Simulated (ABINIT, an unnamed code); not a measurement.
# BaF2 (Frankdicksonite): G0W0 on several meshes in ABINIT, part 2 of 2

How does the mesh move the gap of BaF2 (Frankdicksonite)?

ABINIT 10.8.3; LDA and many-body steps on it, plane waves. Known limits of the many-body steps: not at the basis limit; no spin-orbit coupling.

So far. Step 4 (4×4×4): The gap on the mesh goes from 6.43 eV to 9.64 eV, a correction of +3.20 eV. Step 5 (Empty states on the mesh, 6×6×6 mesh, 73 bands): On this mesh the gap is 6.451 eV.

### 6. Screening, 6×6×6 mesh, 67 bands, screening to 114.3 eV

This step: RPA screening on LDA, plane waves, norm-conserving pseudopotentials.

Input file run.abi:

```
acell 3*1.0 Angstrom
rprim 
  0.000000000000 3.100050000000 3.100050000000
  3.100050000000 0.000000000000 3.100050000000
  3.100050000000 3.100050000000 0.000000000000
ntypat 2
znucl 56 9
natom 3
typat 1 2 2
xred 
  0.000000000000 0.000000000000 0.000000000000
  0.250000000000 0.250000000000 0.250000000000
  0.750000000000 0.750000000000 0.750000000000
pp_dirpath "pseudos"
pseudos "Ba.upf, F.upf"
ecut 36
ngkpt 6 6 6
nshiftk 1
shiftk 0 0 0
kptopt 1
chksymbreak 0
istwfk *1
occopt 1
irdwfk 1
optdriver 3
nband 67
ecuteps 4.2
inclvkb 2
awtr 1
symchi 1
indata_prefix "in"
outdata_prefix "out"
tmpdata_prefix "tmp"
```

The run is started by

```bash
$ OMP_NUM_THREADS=1 mpirun -n 4 abinit run.abi > log
```

Numbers of over 12 decimals in the logs are rounded to 6 here.

The program printed:

```text
.Version 10.8.3 of ABINIT. v10.8.2 released Aug 2026.

 Symmetries : space group Fm -3 m (#225); Bravais cF (face-center cubic)
[... echo of the input left out ...]
== DATASET  1 ==================================================================
-   mpi_nproc: 4, omp_nthreads: 1 (-1 if OMP is not activated)

--- !DatasetInfo
iteration_state: {dtset: 1, }
dimensions: {natom: 3, nkpt: 16, mband: 67, nsppol: 1, nspinor: 1, nspden: 1, mpw: 4184, }
cutoff_energies: {ecut:  36.0, pawecutdg:  -1.0, }
electrons: {nelect:   2.40000000E+01, charge:   0.00000000E+00, occopt:   1.00000000E+00, tsmear:   1.00000000E-02, }

 SCREENING: Calculation of the susceptibility and dielectric matrices

 Based on a program developped by R.W. Godby, V. Olevano, G. Onida, and L. Reining.
 Incorporated in ABINIT by V. Olevano, G.-M. Rignanese, and M. Torrent.
.Using double precision arithmetic ; gwpc =  8

[... cell and pseudopotentials left out ...]
--------------------------------------------------------------------------------

 ==== K-mesh for the wavefunctions ====
 Number of points in the irreducible wedge :    16
[... list of points left out ...]
 Together with 48 symmetry operations and time-reversal symmetry
 yields   216 points in the full Brillouin Zone.

 ==== Q-mesh for the screening function ====
 Number of points in the irreducible wedge :    16
[... list of points left out ...]
 Together with 48 symmetry operations and time-reversal symmetry
 yields   216 points in the full Brillouin Zone.

 setmesh: FFT mesh size selected  =    30x   30x   30
          total number of points  =        27000

 vcoul_init : cutoff-mode = AUXILIARY_FUNCTION
 q-points for optical limit:   1
     1)      0.000010    0.000020    0.000030

- screening: taking advantage of time-reversal symmetry
- Maximum band index for partially occupied states nbvw = 12
- Remaining bands to be divided among processors   nbcw = 55
- Number of bands treated by each node ~13

 Number of electrons calculated from density =   24.0000; Expected =   24.0000
 average of density, n =  0.059687
 r_s =    1.5874
 omega_plasma =   23.5665 [eV]

 calculating chi0 at frequencies [eV] :
  1    0.000000E+00    0.000000E+00
  2    0.000000E+00    2.356649E+01

--------------------------------------------------------------------------------
  q-point number  1        q = ( 0.000000, 0.000000, 0.000000) [r.l.u.]
--------------------------------------------------------------------------------
[... chi0 elements left out ...]
 For q-point:  0.000010 0.000020 0.000030
  dielectric constant =   2.3048
  dielectric constant without local fields =   2.5647

  Average fulfillment of the sum rule on Im[epsilon] for q-point    1 :     52.91  [%]
[... wings left out ...]
  q-point number  2        q = ( 0.166667, 0.000000, 0.000000) [r.l.u.]
--------------------------------------------------------------------------------
[... chi0 elements left out ...]
  Average fulfillment of the sum rule on Im[epsilon] for q-point    2 :     71.86  [%]

 [... 14 further q-points ...]
```

Hardware: 4 MPI ranks of Arm Neoverse V2, shared host.

This step gave:

| Item | Value |
| --- | --- |
| ε∞ with local fields, on this mesh, along the program's q direction | 2.305 |
| the same without local fields | 2.565 |
| plasma frequency | 23.57 eV |
| plane waves in the screening matrix | 169 |

### 7. 6×6×6

This step: G0W0 on LDA, plane waves, norm-conserving pseudopotentials.

run.abi: that of step 6 with these lines changed.

```diff
@@ -24,8 +24,17 @@
 irdwfk 1
-optdriver 3
+optdriver 4
 nband 67
+gwcalctyp 0
+ecutsigx 36
+symsigma 1
+nkptgw 2
+kptgw 
+  -0.1666666667 0.1666666667 0.0000000000
+  0.0000000000 0.0000000000 0.0000000000
+bdgw 
+  11 14
+  10 15
 ecuteps 4.2
-inclvkb 2
-awtr 1
-symchi 1
+irdscr 1
+ppmodel 1
 indata_prefix "in"
```

The program printed:

```text
.Version 10.8.3 of ABINIT. v10.8.2 released Aug 2026.

 Symmetries : space group Fm -3 m (#225); Bravais cF (face-center cubic)
[... echo of the input left out ...]
== DATASET  1 ==================================================================
-   mpi_nproc: 4, omp_nthreads: 1 (-1 if OMP is not activated)

--- !DatasetInfo
iteration_state: {dtset: 1, }
dimensions: {natom: 3, nkpt: 16, mband: 67, nsppol: 1, nspinor: 1, nspden: 1, mpw: 4184, }
cutoff_energies: {ecut:  36.0, pawecutdg:  -1.0, }
electrons: {nelect:   2.40000000E+01, charge:   0.00000000E+00, occopt:   1.00000000E+00, tsmear:   1.00000000E-02, }

 SIGMA: Calculation of the GW corrections

 Based on a program developped by R.W. Godby, V. Olevano, G. Onida, and L. Reining.
 Incorporated in ABINIT by V. Olevano, G.-M. Rignanese, and M. Torrent.
.Using double precision arithmetic ; gwpc =  8

[... cell and pseudopotentials left out ...]
--------------------------------------------------------------------------------

 ==== K-mesh for the wavefunctions ====
 Number of points in the irreducible wedge :    16
[... list of points left out ...]
 Together with 48 symmetry operations and time-reversal symmetry
 yields   216 points in the full Brillouin Zone.

 ==== Q-mesh for screening function ====
 Number of points in the irreducible wedge :    16
[... list of points left out ...]
 Together with 48 symmetry operations and time-reversal symmetry
 yields   216 points in the full Brillouin Zone.

 vcoul_init : cutoff-mode = AUXILIARY_FUNCTION
 q-points for optical limit:   1
     1)      0.000010    0.000020    0.000030
 setmesh: FFT mesh size selected  =    45x   45x   45
          total number of points  =        91125

 Number of electrons calculated from density =   24.0000; Expected =   24.0000
[...]
number of omega for Sigma on real axis              0
 max omega for Sigma on real axis  [eV]           0.00
 zcut for avoiding poles [eV]                     0.10

 EPSILON^-1 parameters (SCR file):
 dimension of the eps^-1 matrix on file            169
 dimension of the eps^-1 matrix used               169
 number of plane-waves for wavefunctions          4111
 number of bands                                    67
 number of q-points in IBZ                          16
 number of frequencies                               2
 number of real frequencies                          1
 number of imag frequencies                          1

 matrix elements of self-energy operator (all in [eV])

 Perturbative Calculation

--- !SelfEnergy_ee
iteration_state: {dtset: 1, }
kpoint     : [  -0.167,    0.167,    0.000, ]
spin       : 1
KS_gap     :    7.748
QP_gap     :   11.071
Delta_QP_KS:    3.323
data: !SigmaeeData |
     Band     E0 <VxcDFT>   SigX SigC(E0)      Z dSigC/dE  Sig(E)    E-E0       E
       11   0.111 -21.179 -28.747   5.207   0.794  -0.259 -23.054  -1.876  -1.765
       12   0.343 -21.839 -29.495   5.327   0.793  -0.262 -23.685  -1.846  -1.503
       13   8.091  -9.155  -4.711  -2.767   0.881  -0.135  -7.678   1.477   9.568
[...]
--- !SelfEnergy_ee
iteration_state: {dtset: 1, }
kpoint     : [   0.000,    0.000,    0.000, ]
spin       : 1
KS_gap     :    6.526
QP_gap     :    9.768
Delta_QP_KS:    3.242
data: !SigmaeeData |
     Band     E0 <VxcDFT>   SigX SigC(E0)      Z dSigC/dE  Sig(E)    E-E0       E
[...]
14   9.513 -10.139  -4.713  -3.148   0.876  -0.141  -8.143   1.996  11.509
       15   9.513 -10.139  -4.713  -3.148   0.876  -0.141  -8.143   1.996  11.509

== END DATASET(S) ==============================================================
================================================================================

 -outvars: echo values of variables after computation  --------
           etotal      0.0000000000E+00
            nband          67
             nkpt          16
          spgroup         225
 [... the other variables as echoed above ...]

 Calculation completed.
```

Numbers from this step:

```yaml
g0w0_gap_on_the_points_computed: 9.681 eV
starting_gap_on_the_mesh: 6.451 eV
k_of_the_valence_top: -0.1667, 0.1667, 0
k_of_the_conduction_bottom: 0, 0, 0
z_at_the_valence_top: 0.793
z_at_the_conduction_bottom: 0.888
least_direct_g0w0_gap_on_the_computed_points: 9.768 eV
```

Against G0W0 in ABINIT (4×4×4 mesh, 67 bands, screening to 114.3 eV, Godby-Needs plasmon pole), the gap moves by +0.044 eV.

### 8. The runs together

| run | mesh | bands | screening cutoff (eV) | DFT gap (eV) | gap on the mesh (eV) | direct (eV) | ε∞ used |
| --- | --- | --- | --- | --- | --- | --- | --- |
| 4×4×4 | 4×4×4 | 67 | 114.3 | 6.433 | 9.637 | 9.751 | 2.31 |
| 6×6×6 | 6×6×6 | 67 | 114.3 | 6.451 | 9.681 | 9.768 | 2.30 |

### 9. Outcome

| Quantity | Value |
| --- | --- |
| 4×4×4 | 9.637 eV |
| 6×6×6 | 9.681 eV |
| known limits | not at the basis limit; no spin-orbit coupling |

6×6×6: +0.044 eV against 4×4×4, +0.019 eV of it in the start. Bands and cutoff are finite, so the gap is not at the basis limit. The miss can reach some tenths of an eV and take either sign; the mesh is an error of its own. In the G0W0 runs levels were corrected at 2 k points alone, so a gap called «on the mesh» is the least over those, and an edge elsewhere would be missed. The many-body steps are scalar-relativistic: spin-orbit coupling is not in them.

[Paths, hosts, dates, memory and timing lines, banners, echoed tables and standing remarks are left out of the program output.]

[Logs are printed without paths, hosts, clocks, repeated set-up lines and the standing remarks that a program may print on its own settings, such as how far it seeks lower states.]

[Runs of the session that timed out or met a known fault of the program may be left out.]

[Hosts, paths, dates, database ids (printed as entryN), source tags and the programs' standing remarks are cut or masked in the printed files.]

[G0W0 gaps are taken among the corrected bands and points alone; a level outside them can change the order at an edge.]

[Where the unnamed code stands beside ABINIT at settings called matched, ABINIT's density can come from a denser mesh and the files from another edition; pairs whose starting gaps differed by over 0.03 eV were left out, so agreement reads better than it is.]
